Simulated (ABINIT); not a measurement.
# GeS (Pnma): changed settings of a GW run in ABINIT

Aim: change inputs of a GW run on GeS (Pnma) and see what moves.

Main program and level: ABINIT 10.8.3; PBE and many-body steps on it, plane waves.

This is a report of a sequence of runs, with most program output left out.

### 1. The starting structure

The structure is orthorhombic, space group Pnma (No. 62). Conventional cell: a = 10.481 Å, b = 3.646 Å, c = 4.299 Å, α = 90.00°, β = 90.00°, γ = 90.00°. Ge has 3 S at 2.44 to 2.45 Å nearest. Nearest to S lie 3 Ge at 2.44 to 2.45 Å. Farther neighbours and most contacts between anions are not listed.

Structure file:

```cif
data_structure
_symmetry_space_group_name_H-M 'P 1'
_symmetry_Int_Tables_number 1
_cell_length_a 10.4810
_cell_length_b 3.6460
_cell_length_c 4.2990
_cell_angle_alpha 90.000
_cell_angle_beta 90.000
_cell_angle_gamma 90.000
_cell_volume 164.28
loop_
_atom_site_label
_atom_site_type_symbol
_atom_site_fract_x
_atom_site_fract_y
_atom_site_fract_z
_atom_site_occupancy
Ge1 Ge 0.12210 0.25000 0.12770 1
Ge2 Ge 0.37790 0.75000 0.62770 1
Ge3 Ge 0.62210 0.25000 0.37230 1
Ge4 Ge 0.87790 0.75000 0.87230 1
S5 S 0.84950 0.25000 0.50230 1
S6 S 0.65050 0.75000 0.00230 1
S7 S 0.34950 0.25000 0.99770 1
S8 S 0.15050 0.75000 0.49770 1
```

The cell and positions come from the Crystallography Open Database and are kept as given unless a step says otherwise.

### 2. Screening, 1×2×2 mesh, 111 bands, screening to 87.1 eV

This step: ABINIT 10.8.3; RPA screening on PBE, plane waves, norm-conserving pseudopotentials.

The RPA dielectric matrix is built and inverted for each q.

Input file run.abi:

```
acell 3*1.0 Angstrom
rprim 
  10.481000000000 0.000000000000 0.000000000000
  0.000000000000 3.646000000000 0.000000000000
  0.000000000000 0.000000000000 4.299000000000
ntypat 2
znucl 32 16
natom 8
typat 1 1 1 1 2 2 2 2
xred 
  0.122100000000 0.250000000000 0.127700000000
  0.377900000000 0.750000000000 0.627700000000
  0.622100000000 0.250000000000 0.372300000000
  0.877900000000 0.750000000000 0.872300000000
  0.849500000000 0.250000000000 0.502300000000
  0.650500000000 0.750000000000 0.002300000000
  0.349500000000 0.250000000000 0.997700000000
  0.150500000000 0.750000000000 0.497700000000
pp_dirpath "pseudos"
pseudos "Ge.upf, S.upf"
ecut 56
ngkpt 1 2 2
nshiftk 1
shiftk 0 0 0
kptopt 1
chksymbreak 0
istwfk *1
occopt 1
irdwfk 1
optdriver 3
nband 111
ecuteps 3.2
inclvkb 2
awtr 1
symchi 1
indata_prefix "in"
outdata_prefix "out"
tmpdata_prefix "tmp"
```

On the command line:

```sh
$ OMP_NUM_THREADS=1 mpirun -n 4 abinit run.abi > log
```

Wall time 1.7 min (4 MPI ranks of Arm Neoverse V1, shared host); peak memory 3.1 GiB.

This step gave:

* ε∞ with local fields, on this mesh, along the program's q direction: 12.83
* the same without local fields: 15.00
* plasma frequency: 30.66 eV
* plane waves in the screening matrix: 309

Local fields lower ε∞ by 14 %. On a Γ-centred mesh this coarse the value itself is usually too large, while a short band sum pulls it down.

### 3. Base

The self-energy is evaluated for the states that the input lists, and the levels follow from it, in one-shot runs by the linearised quasiparticle equation.

This step: G0W0 on PBE, plane waves, norm-conserving pseudopotentials.

run.abi: that of step 2 with these lines changed.

```diff
@@ -29,8 +29,15 @@
 irdwfk 1
-optdriver 3
+optdriver 4
 nband 111
+gwcalctyp 0
+ecutsigx 56
+symsigma 1
+nkptgw 1
+kptgw 
+  0.0000000000 0.0000000000 0.0000000000
+bdgw 
+  55 58
 ecuteps 3.2
-inclvkb 2
-awtr 1
-symchi 1
+irdscr 1
+ppmodel 1
 indata_prefix "in"
```

Elapsed: 10 s, on 4 MPI ranks; peak memory 2.1 GiB.

Numbers from this step:

```
G0W0 gap on the points computed              : 1.620 eV
starting gap on the mesh                     : 1.130 eV
k of the valence top                         : 0, 0, 0
k of the conduction bottom                   : 0, 0, 0
Z at the valence top                         : 0.773
Z at the conduction bottom                   : 0.794
least direct G0W0 gap on the computed points : 1.620 eV
```

The gap on the mesh goes from 1.13 eV to 1.62 eV, a correction of +0.49 eV.

### 4. Exchange cutoff

run.abi: that of step 3 with these lines changed.

```diff
@@ -32,3 +32,3 @@
 gwcalctyp 0
-ecutsigx 56
+ecutsigx 16.8
 symsigma 1
```

Run time: 9.7 s. Hardware: 4 MPI ranks; peak memory 2 GiB; 38 s of CPU time.

This step gave:

```
G0W0 gap on the points computed              : 1.696 eV
starting gap on the mesh                     : 1.130 eV
k of the valence top                         : 0, 0, 0
k of the conduction bottom                   : 0, 0, 0
Z at the valence top                         : 0.773
Z at the conduction bottom                   : 0.794
least direct G0W0 gap on the computed points : 1.696 eV
```

### 5. No symmetry in the self-energy

run.abi: that of step 4 with these lines changed.

```diff
@@ -32,4 +32,4 @@
 gwcalctyp 0
-ecutsigx 16.8
-symsigma 1
+ecutsigx 56
+symsigma 0
 nkptgw 1
```

Elapsed: 10 s, on 4 MPI ranks; peak memory 2.1 GiB.

This step gave:

| Property | Result |
| --- | --- |
| G0W0 gap on the points computed | 1.620 eV |
| starting gap on the mesh | 1.130 eV |
| k of the valence top | 0, 0, 0 |
| k of the conduction bottom | 0, 0, 0 |
| least direct G0W0 gap on the computed points | 1.620 eV |

Against G0W0 in ABINIT (1×2×2 mesh, 111 bands, screening to 87.1 eV, Godby-Needs plasmon pole), the gap moves by +0.000 eV.

### 6. Scissors in G

run.abi: that of step 5 with these lines changed.

```diff
@@ -33,3 +33,3 @@
 ecutsigx 56
-symsigma 0
+symsigma 1
 nkptgw 1
@@ -42,2 +42,3 @@
 ppmodel 1
+mbpt_sciss 0.5 eV
 indata_prefix "in"
```

Run time: 9.8 s. Hardware: 4 MPI ranks; peak memory 2.1 GiB; 39 s of CPU time.

Numbers from this step:

* G0W0 gap on the points computed: 1.675 eV
* starting gap on the mesh: 1.130 eV
* k of the valence top: 0, 0, 0
* k of the conduction bottom: 0, 0, 0
* Z at the valence top: 0.774
* Z at the conduction bottom: 0.795
* least direct G0W0 gap on the computed points: 1.675 eV

### 7. Smaller part of the screening matrix

run.abi: that of step 6 with these lines changed.

```diff
@@ -39,6 +39,5 @@
   55 58
-ecuteps 3.2
+ecuteps 0.8
 irdscr 1
 ppmodel 1
-mbpt_sciss 0.5 eV
 indata_prefix "in"
```

Wall time 7.8 s (4 MPI ranks); peak memory 2 GiB; 31 s of CPU time.

Numbers from this step:

| Item | Value |
| --- | --- |
| G0W0 gap on the points computed | 1.509 eV |
| starting gap on the mesh | 1.130 eV |
| k of the valence top | 0, 0, 0 |
| k of the conduction bottom | 0, 0, 0 |
| Z at the valence top | 0.795 |
| Z at the conduction bottom | 0.805 |
| least direct G0W0 gap on the computed points | 1.509 eV |

### 8. Screening cutoff above the file's

run.abi: that of step 7 with these lines changed.

```diff
@@ -39,3 +39,3 @@
   55 58
-ecuteps 0.8
+ecuteps 12.8
 irdscr 1
```

Wall time 9.9 s (4 MPI ranks); peak memory 2 GiB.

The run ended normally, though the input holds a fault or crude settings.

The fault put into this input: screening cutoff above the file's. It printed a gap of 1.62 eV, the value of the sound run: the program fell back on what its files hold, so an unchanged gap is no proof of convergence.

### 9. A keyword of another program

run.abi: that of step 8 with these lines changed.

```diff
@@ -39,5 +39,6 @@
   55 58
-ecuteps 12.8
+ecuteps 3.2
 irdscr 1
 ppmodel 1
+nomega 100
 indata_prefix "in"
```

Elapsed: 0.76 s, on 4 MPI ranks; peak memory 0.05 GiB.

The run stopped with an error after 0.76 s.

The program's words: Found token: `NOMEGA` in the input file. This name is not one of the registered input variable names (see Action: check your input file. Perhaps you mistyped the input variable, or specified "img", although this was not permitted for this input variable.

The fault put into this input: a keyword of another program.

### 10. The runs together

Times are wall times on 4 MPI ranks of Arm Neoverse V1, shared host, good to a factor of about two. A run's time includes the screening step that it read.

| run | mesh | bands | screening cutoff (eV) | DFT gap (eV) | gap on the mesh (eV) | direct (eV) | ε∞ used | time |
| --- | --- | --- | --- | --- | --- | --- | --- | --- |
| base | 1×2×2 | 111 | 87.1 | 1.130 | 1.620 | 1.620 | 12.83 | 1.8 min |
| exchange cutoff | 1×2×2 | 111 | 87.1 | 1.130 | 1.696 | 1.696 | 12.83 | 1.8 min |
| no symmetry in the self-energy | 1×2×2 | 111 | 87.1 | 1.130 | 1.620 | 1.620 | 12.83 | 1.8 min |
| scissors in G | 1×2×2 | 111 | 87.1 | 1.130 | 1.675 | 1.675 | 12.83 | 1.8 min |
| smaller part of the screening matrix | 1×2×2 | 111 | 21.8 | 1.130 | 1.509 | 1.509 | 12.83 | 1.8 min |

### 11. Outcome

```yaml
base: 1.620 eV
exchange_cutoff: 1.696 eV
no_symmetry_in_the_self_energy: 1.620 eV
scissors_in_g: 1.675 eV
smaller_part_of_the_screening_matrix: 1.509 eV
known_limits: not at the basis limit; no spin-orbit coupling; coarse k mesh
```

Exchange cutoff: +0.076 eV against base (keys changed: ecutsigx). No symmetry in the self-energy: no change against base (keys changed: symsigma). Scissors in G: +0.055 eV against base (keys changed: mbpt_sciss). Smaller part of the screening matrix: −0.111 eV against base (keys changed: ecuteps). Bands and cutoff are finite, so the gap is not at the basis limit. The miss can reach some tenths of an eV and take either sign; the mesh is an error of its own. In the G0W0 runs levels were corrected at 1 k point alone, so a gap called «on the mesh» is the least over those, and an edge elsewhere would be missed. The 1×2×2 mesh is coarse for this cell, which bears on the long-range parts of exchange and screening. The many-body steps are scalar-relativistic: spin-orbit coupling is not in them.

[Paths, hosts, dates, memory and timing lines, banners, echoed tables and standing remarks are left out of the program output.]

[Logs are printed without paths, hosts, clocks, repeated set-up lines and the standing remarks that a program may print on its own settings, such as how far it seeks lower states.]

[Runs of the session that timed out or met a known fault of the program may be left out.]

[Hosts, paths, dates, database ids (printed as entryN), source tags and the programs' standing remarks are cut or masked in the printed files.]

[G0W0 gaps are taken among the corrected bands and points alone; a level outside them can change the order at an edge.]

[Where the unnamed code stands beside ABINIT at settings called matched, ABINIT's density can come from a denser mesh and the files from another edition; pairs whose starting gaps differed by over 0.03 eV were left out, so agreement reads better than it is.]
